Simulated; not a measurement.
# Angle-resolved view of monolayer MgCr2S4, part 3 of 4

How far below the vacuum do the levels of monolayer MgCr2S4 lie, and where along the normal do they sit?

DFT, LDA, plane-wave PAW, default files, scalar-relativistic.

So far. Step 2 (The crystal that the slab is cut from): This run is spin-polarised, with a net moment of 6.00 μB a cell.

## (4) Bands by layer (continued)

A(k,E), middle over k along the path and E. Zero: Fermi level.

Ten even steps from '_' (0.03 eV⁻¹) to '@' (1.36 eV⁻¹), each cell a mean:
```
--::..______________..::::::..__________..::::--..____..::--
__....................______................::::::::::....__
..............________......____________....::::::::........
::::::..................__............::::::::::::::::::::::
::::::::::::::::....____....__........::::::::::::::::::::::
::::::::::......__________________..........::::::::::::::::
____________________________________________________________
____________________________________________________________
____________....::::::........::::......____________________
____________..::::--++%%@@%%++--::::....____________________
________..::--------==++++++++------::::..__________________
______..::----::::====::..::====----------::..........______
__....::::......----::......::----::::::--======--::::....__
======--::..::::--::..::::::..::--::::----==================
++==------------::..............::::::--==++++++++++======++
--::--==++========::::......::::------::::::------++==::::--
--==++++====**++--::::::::::::::--++++==----::::--==**##==--
==++++++++++--..______......______..====----==========++++==
@@%%******++----::....______....::::--++--::..........--**@@
++++**++======++++****++++++****++++==++****--::----++****++
____..____________..............________..--++****++==::..__
______________________________________________..____________
```
Columns: k along the path (Å⁻¹) from 0 to 2.83; rows upwards: E (eV) from -7.7 to 3.24.

Peaks of A(k,E) at the labelled points: for each region the eleven nearest the zero at most, each over 6 % of that point's highest, and the highest may be left out; weight and spread sum the levels within three half widths or 0.3 eV, so near peaks share levels. Peaks of the spectral function, the first 40 of 91 rows:

```tsv
point	weight on	E (eV)	A (1/eV)	weight near the peak	rms spread of levels (eV)
K	total	-2.86	5.275	2	0
K	total	-2.3	5.066	2	0
K	total	-1.46	5.57	4	0.159
K	total	-1.16	5.718	4	0.159
K	total	-0.68	5.088	2	0
K	total	0.46	5.477	4	0.216
K	total	0.94	8.909	6	0.181
K	total	1.3	7.127	8	0.263
K	total	1.52	6.62	4	0.12
K	total	2.04	5.207	2	0
K	total	2.84	4.846	2	0
K	top	-2.86	2.301	0.896	0
K	top	-2.3	2.215	0.885	0
K	top	-1.46	2.411	1.756	0.159
K	top	-1.16	2.512	1.756	0.159
K	top	-0.68	2.208	0.873	0
K	top	0.46	2.215	1.649	0.216
K	top	0.94	3.725	2.487	0.18
K	top	1.3	2.892	3.303	0.263
K	top	1.52	2.698	1.618	0.12
K	top	2.04	2.227	0.871	0
K	top	2.84	1.961	0.843	0
K	middle	-3.66	1.115	0.546	0.094
K	middle	-2.88	0.168	0.043	0
K	middle	-2.3	0.162	0.057	0
K	middle	-1.16	0.219	0.091	0.075
K	middle	-0.68	0.181	0.066	0
K	middle	0.44	0.437	0.191	0.091
K	middle	1	0.45	0.259	0.156
K	middle	1.32	0.358	0.372	0.244
K	middle	1.52	0.382	0.21	0.118
K	middle	2.04	0.265	0.092	0
Γ	total	-3.6	8.972	5	0.156
Γ	total	-2.74	3.323	1	0
Γ	total	-1.9	12.09	10	0.181
Γ	total	-1.54	16.26	14	0.222
Γ	total	-0.64	5.254	2	0.006
Γ	total	0.52	9.098	4	0.003
Γ	total	1.14	5.206	2	0.002
Γ	total	1.96	7.438	4	0.071
```

The DOS has structure finer than the step of the table below, so its rows give means over 0.5 eV, whole bins alone (the curve runs from -16.9 to 2.98 eV). Peaks (eV: height): total -12.53: 9.25, -1.32: 7.91, 0.57: 7.81, 1.38: 11.0; S 3p -6.53: 3.51, -5.22: 4.77, -4.12: 4.56, -3.52: 5.53; Cr 3d -1.12: 5.78, 0.57: 5.63, 1.38: 7.56, 2.38: 2.89; S 3s -13.43: 3.97, -12.53: 7.93; Cr 4s -14.32: 0.352, -12.62: 0.300, -6.53: 0.160, -5.33: 0.192.

* holds the states left over by the projection beside any projected weight of its own, shared among the starred shells. The DOS by E, zero at the Fermi level; means over each step; 7 of 8 lines; values in states/eV/cell:

```tsv
E (eV)	total	S 3p	Cr 3d	S 3s	Cr 4s	Cr 4p*	Mg 3s
-16.0	0	0	0	0	0	0	0
-15.5	0.0110	1.2e-4	1.3e-5	0.00585	0.00265	1.0e-5	0.00230
-15.0	0.514	0.00780	0.00174	0.291	0.113	7.4e-4	0.0990
-14.5	1.37	0.0323	0.0122	0.894	0.295	0.00263	0.128
-14.0	2.18	0.0568	0.0474	1.67	0.292	0.00562	0.101
-13.5	3.66	0.0568	0.160	3.22	0.148	0.00857	0.0495
-13.0	2.23	0.0411	0.106	1.87	0.147	0.00684	0.0468
-12.5	5.94	0.0990	0.512	5.09	0.188	0.0217	0.0119
-12.0	0.111	0.00188	0.0104	0.0967	0.00144	4.9e-4	1.5e-5
-11.5	0	0	0	0	0	0	0
-11.0	0	0	0	0	0	0	0
-10.5	0	0	0	0	0	0	0
-10.0	0	0	0	0	0	0	0
-9.5	0	0	0	0	0	0	0
-9.0	0	0	0	0	0	0	0
-8.5	0	0	0	0	0	0	0
-8.0	0	0	0	0	0	0	0
-7.5	0.0112	0.00791	0.00111	2.1e-4	5.6e-4	6.5e-5	0.00133
-7.0	1.02	0.743	0.0989	0.0236	0.0497	0.00727	0.0938
-6.5	3.92	2.88	0.411	0.131	0.134	0.0296	0.329
-6.0	1.99	1.55	0.199	0.0606	0.0787	0.0219	0.0692
-5.5	3.41	2.66	0.412	0.0952	0.160	0.0477	0.0208
-5.0	5.34	4.11	0.851	0.145	0.102	0.0796	0.0269
-4.5	4.92	3.35	1.35	0.0563	0.0489	0.0619	0.0305
-4.0	6.14	4.16	1.74	0.0494	0.0519	0.0801	0.0221
-3.5	6.79	4.88	1.62	0.0574	0.0797	0.0914	0.0180
-3.0	5.68	3.93	1.48	0.0885	0.0408	0.0857	0.0181
-2.5	5.13	3.61	1.28	0.0869	0.0184	0.0770	0.0225
-2.0	2.82	2.04	0.677	0.0379	0.00940	0.0392	0.00716
-1.5	4.48	1.37	2.94	0.0492	0.0431	0.0411	0.0164
-1.0	5.43	1.25	4.01	0.0427	0.0507	0.0453	0.0122
-0.5	2.82	1.01	1.70	0.0328	0.0141	0.0380	0.00301
0.0	0.164	0.0556	0.0953	0.00238	0.00194	0.00509	7.9e-4
0.5	4.98	0.839	3.55	0.130	0.0652	0.217	0.0710
1.0	6.71	1.46	4.64	0.179	0.0402	0.201	0.0953
1.5	7.83	1.87	5.44	0.142	0.0527	0.186	0.0382
2.0	2.28	0.509	1.37	0.0814	0.0333	0.147	0.0685
2.5	4.04	1.04	2.40	0.136	0.0300	0.222	0.100
```

This run's widths, added to any smearing of the DOS itself: Gaussian 0.2 eV, Lorentzian 0.1 eV plus 0.05 an eV of depth. Table of intensity by binding energy, zero at the Fermi level; values in % of the maximum within 13 eV:

```tsv
binding energy (eV)	21.2 eV	40.8 eV	1486.7 eV	2984.3 eV	5414.7 eV
-1.0	1.28	0.896	0.635	0.378	0.283
-0.5	1.97	1.49	0.900	0.503	0.359
0.0	4.84	4.04	1.95	0.969	0.621
0.5	41.3	39.2	15.2	6.76	3.86
1.0	68.4	79.9	24.2	10.0	5.46
1.5	60.7	60.9	22.4	9.93	5.73
2.0	49.4	22.3	19.2	9.41	5.54
2.5	78.0	32.9	30.8	15.3	9.21
3.0	87.6	37.4	34.4	17.0	10.2
3.5	99.5	39.9	38.2	18.5	10.7
4.0	90.1	39.7	34.6	16.6	9.56
4.5	74.6	31.5	29.8	14.9	8.98
5.0	72.7	22.8	31.6	17.3	11.4
5.5	50.8	14.0	23.2	13.2	9.22
6.0	35.2	9.05	17.0	10.1	7.24
6.5	42.2	10.9	21.4	13.0	9.54
7.0	18.2	4.81	9.56	5.97	4.49
7.5	5.37	1.69	3.45	2.39	1.95
8.0	2.63	1.02	2.32	1.80	1.59
8.5	1.67	0.816	2.13	1.80	1.67
9.0	1.20	0.756	2.27	2.04	1.95
9.5	0.909	0.786	2.68	2.51	2.44
10.0	0.721	0.910	3.45	3.31	3.26
10.5	0.588	1.18	4.84	4.73	4.69
11.0	0.491	1.78	7.62	7.54	7.50
11.5	-	3.30	14.4	14.4	14.3
12.0	-	8.72	37.9	37.8	37.8
12.5	-	21.8	95.2	95.1	95.1
13.0	-	17.0	82.3	82.5	82.6
13.5	-	13.9	76.5	77.0	77.2
14.0	-	9.73	56.5	57.1	57.4
14.5	-	5.89	35.0	35.3	35.6
15.0	-	3.18	18.7	18.9	19.0
15.5	-	1.60	9.01	9.07	9.12
16.0	-	0.943	5.05	5.07	5.09
16.5	-	0.643	3.32	3.32	3.33
```

Maxima picked by a test of local sharpness, so broad peaks and shoulders can be missing; peaks within 0.45 eV of a curve's cut are left out. Valence peaks, by row:

```tsv
photon energy (eV)	binding energy (eV)	height (% of the maximum within 13 eV)	main shell	its share (%)
21.2	6.4	43.49	S 3p	89.06
21.2	5	72.76	S 3p	85.96
21.2	4.1	90.59	S 3p	76.93
21.2	3.5	100	S 3p	80.43
21.2	2.9	88.08	S 3p	78.73
21.2	1.25	86.55	Cr 3d	65.22
40.8	12.6	22.62	S 3s	75.66
40.8	6.4	11.13	Cr 3d	64.99
40.8	4.15	41.69	Cr 3d	86.1
40.8	3.5	40.14	Cr 3d	82.73
40.8	2.85	38.24	Cr 3d	83.44
40.8	1.2	100	Cr 3d	97.29
1487	13.4	77.26	S 3s	97.15
1487	12.6	100	S 3s	97.47
1487	6.4	21.92	S 3p	65.99
1487	5.05	31.8	S 3p	72.72
1487	3.5	38.4	S 3p	76.44
1487	2.9	34.77	S 3p	72.41
1487	1.25	30.9	Cr 3d	55.08
2984	13.4	77.77	S 3s	97.63
2984	12.65	100	S 3s	98.16
2984	6.4	13.3	S 3p	50.63
2984	5.1	17.51	S 3p	61.19
2984	3.5	18.57	S 3p	73.33
2984	2.9	17.3	S 3p	67.44
2984	1.3	13.13	S 3p	39.72
5415	13.4	77.99	S 3s	97.64
5415	12.65	100	S 3s	98.26
5415	6.45	9.744	S 3s	41.79
5415	5.15	11.74	S 3p	45.36
5415	3.5	10.71	S 3p	63.8
5415	2.85	10.42	S 3p	55.93
5415	1.3	7.388	S 3p	35.43
```

The planar mean, electrostatic potential oscillates, so the rows of the table below give means over windows of 1.48 Å about each position, cut where the curve ends. Its maxima inside the range that stand out by 2 % of the span (Å: eV): 9.6: -5.45, 11.1: -3.67, 12.6: -3.67, 14.0: -5.45. Its minima: 8.3: -9.18, 10.4: -7.10, 11.8: -9.83, 13.3: -7.10, 15.4: -9.18.

From the Fermi level. The planar mean, electrostatic potential by z; means over each step:

```tsv
z (Å)	planar mean, electrostatic potential (eV)
0.74	5.74
2.22	5.74
3.70	5.73
5.18	5.71
6.66	3.01
8.14	-7.80
9.62	-6.84
11.10	-6.25
12.58	-6.22
14.06	-6.86
15.54	-7.73
17.02	3.15
18.50	5.71
19.98	5.73
21.46	5.74
22.94	5.74
```

The intensity has structure finer than the step of the table below, so its rows give means over 1 eV, whole bins alone (the curve runs from -16.9 to 1.38 eV). Peaks (eV: height): S K-beta -3.5: 99.9; S K-beta, E along x -3.6: 111; S K-beta, E along y -3.6: 111; S K-beta, E along z -2.5: 99.7; S L2,3 -12.6: 99.9.

Shapes are the site's partial DOS without matrix elements, which overweights lines from ligand s bands. The intensity by emission energy less the core level's binding energy, zero at the Fermi level; means over each step; values in % of the unpolarised maximum:

```tsv
emission energy less the core level's binding energy (eV)	S K-beta	S K-beta, E along x	S K-beta, E along y	S K-beta, E along z	S L2,3	Cr L-alpha	Mg L2,3
-16	0.597	0.572	0.572	0.647	4.78	0.288	5.08
-15	0.965	0.887	0.887	1.12	18.1	0.618	25.8
-14	1.57	1.45	1.45	1.80	54.7	1.90	31.0
-13	1.91	1.65	1.65	2.42	84.3	4.34	15.7
-12	1.73	1.56	1.56	2.06	43.6	3.07	4.06
-11	1.69	1.67	1.67	1.72	7.37	0.847	1.51
-10	2.28	2.32	2.32	2.22	2.96	0.608	1.13
-9	3.70	3.80	3.80	3.50	1.66	0.713	1.40
-8	8.01	8.39	8.39	7.26	1.17	1.23	3.66
-7	28.7	29.9	29.9	26.4	2.17	4.70	46.2
-6	53.2	53.4	53.4	52.8	3.34	9.33	46.5
-5	78.9	80.4	80.4	76.0	4.05	21.5	12.8
-4	94.2	104	104	73.7	2.19	38.4	10.0
-3	91.6	93.0	93.0	88.7	3.01	37.3	8.59
-2	58.3	48.2	48.2	78.6	1.97	34.8	4.97
-1	34.5	28.2	28.2	47.0	1.90	77.6	5.41
0	12.6	9.32	9.32	19.3	0.419	14.4	0.530
```

Shapes are the site's partial DOS without matrix elements, which overweights lines from ligand s bands. Emission peaks, by row:

```tsv
line	energy (eV)	height (%)
S K-beta	-3.55	100
S K-beta, E along x	-3.6	111.1
S K-beta, E along y	-3.6	111.1
S K-beta, E along z	-5	80.74
S K-beta, E along z	-2.45	99.87
S L2,3	-13.4	76.09
S L2,3	-12.6	100
Cr L-alpha	-12.6	5.672
Cr L-alpha	-4.15	40.63
Cr L-alpha	-3.5	39.12
Cr L-alpha	-2.9	37.88
Cr L-alpha	-1.2	100
Mg L2,3	-14.45	36.27
Mg L2,3	-6.5	100
Mg L2,3	-4.65	13.77
Mg L2,3	-2.7	11.14
Mg L2,3	-1.4	9.711
```

The spectra weight each projected shell by its atomic cross section (Dirac–Hartree–Slater) and angular factor, for linear light with the analyser at 10° from the polarisation. Broadening, on top of any smearing of the DOS itself: a Gaussian of 0.2 eV and a Lorentzian of 0.1 eV plus 0.05 times the binding energy (full widths), Fermi edge at 300 K. Each atom is damped by exp[−depth/(λ cos θ)], θ = 0° from the normal, λ from the universal curve. Curves are cut 10 eV under the photon energy, above any shell that the free atom's threshold puts out of reach, or at the lower edge of the window: 11.2 eV at 21.2 eV, 16.9 eV at 40.8 eV, 16.9 eV at 1486.7 eV, 16.9 eV at 2984.3 eV and 16.9 eV at 5414.7 eV. A star in tables and legends marks shells that hold the states left over by the projection (1.2 % of the filled ones), a stand-in for orbitals that the files don't project on. Dipole terms alone, which is rough above 3 keV; no background, satellites or final-state effects.

How the area divides among the shells (%):

```tsv
shell	21.2 eV	40.8 eV	1486.7 eV	2984.3 eV	5414.7 eV
S 3s	0.0	14.3	59.0	75.7	84.6
S 3p	73.7	9.3	29.4	17.3	9.7
Cr 4s	0.1	0.4	1.8	2.7	3.5
Cr 3d	26.0	75.5	8.8	3.3	1.2
```

Cross sections used, in Mb an electron:

```tsv
shell	21.2 eV	40.8 eV	1486.7 eV	2984.3 eV	5414.7 eV
S 3s	-	0.21	9.8e-4	2.0e-4	4.3e-5
S 3p	1.1	0.14	2.5e-4	2.7e-5	3.5e-6
Cr 4s	0.055	0.041	2.0e-4	4.7e-5	1.2e-5
Cr 3d	1.9	1.6	1.7e-4	1.1e-5	9.3e-7
```

Regions along c: top from 14.2 to 20.2 Å, middle from 10.8 to 12.8 Å.

States with weight above 0.08 nearest the zero at K of the zone, within the window kept, -7.1 to 3.2 eV (levels that the program groups as degenerate share a row):

```tsv
E (eV)	weight, total	weight, top	weight, middle	spin
-1.48	1.00	0.43	0.00	up
-1.47	1.00	0.43	0.00	up
-1.15	2.00	0.89	0.09	up
-0.67	2.00	0.87	0.07	up
0.45	2.00	0.80	0.18	up
0.86	1.00	0.42	0.01	down
0.89	1.00	0.43	0.00	down
0.99	2.00	0.84	0.16	down
1.30	2.00	0.80	0.09	up
1.54	2.00	0.82	0.12	down
```

States with weight above 0.08 nearest the zero at Γ of the zone, within the window kept, -7.1 to 3.2 eV (levels that the program groups as degenerate share a row):

```tsv
E (eV)	weight, total	weight, top	weight, middle	spin
-1.56	2.00	0.62	0.16	up
-1.54	1.00	0.28	0.17	down
-1.39	2.00	0.45	0.19	down
-1.37	2.00	0.53	0.15	up
-0.64	1.00	0.39	0.02	up
-0.62	1.00	0.40	0.02	up
0.52	2.00	0.85	0.01	down
0.53	2.00	0.85	0.01	down
1.14	1.00	0.30	0.08	down
1.14	1.00	0.33	0.05	down
```

The largest force component on a free atom is 0.136 eV/Å. The relaxation held a dispersion term that this run leaves out, so the two needn't agree; the term doesn't enter the levels. At the Fermi level the DOS is 0.00 states/eV a cell, a small value.

The run (SCF, states at listed k-points, fields at the nuclei and DOS, LDA, spin-polarised, MgCr2S4, 7 atoms, k-mesh 12×12×1, cutoff 420 eV) took 17 s on 4 threads of Arm Neoverse V2, shared host.

(Part 3 of 4 ends here.)

[Logs are printed without paths, hosts, clocks, repeated set-up lines and the standing remarks that a program may print on its own settings, such as how far it seeks lower states.]

[Hosts, paths, dates, database ids (printed as entryN), source tags and the programs' standing remarks are cut or masked in the printed files.]

[Maps of the electrostatic potential energy from the program leave out the sawtooth potential of an applied field or a dipole correction, so their vacuum need not be flat; work functions include it.]
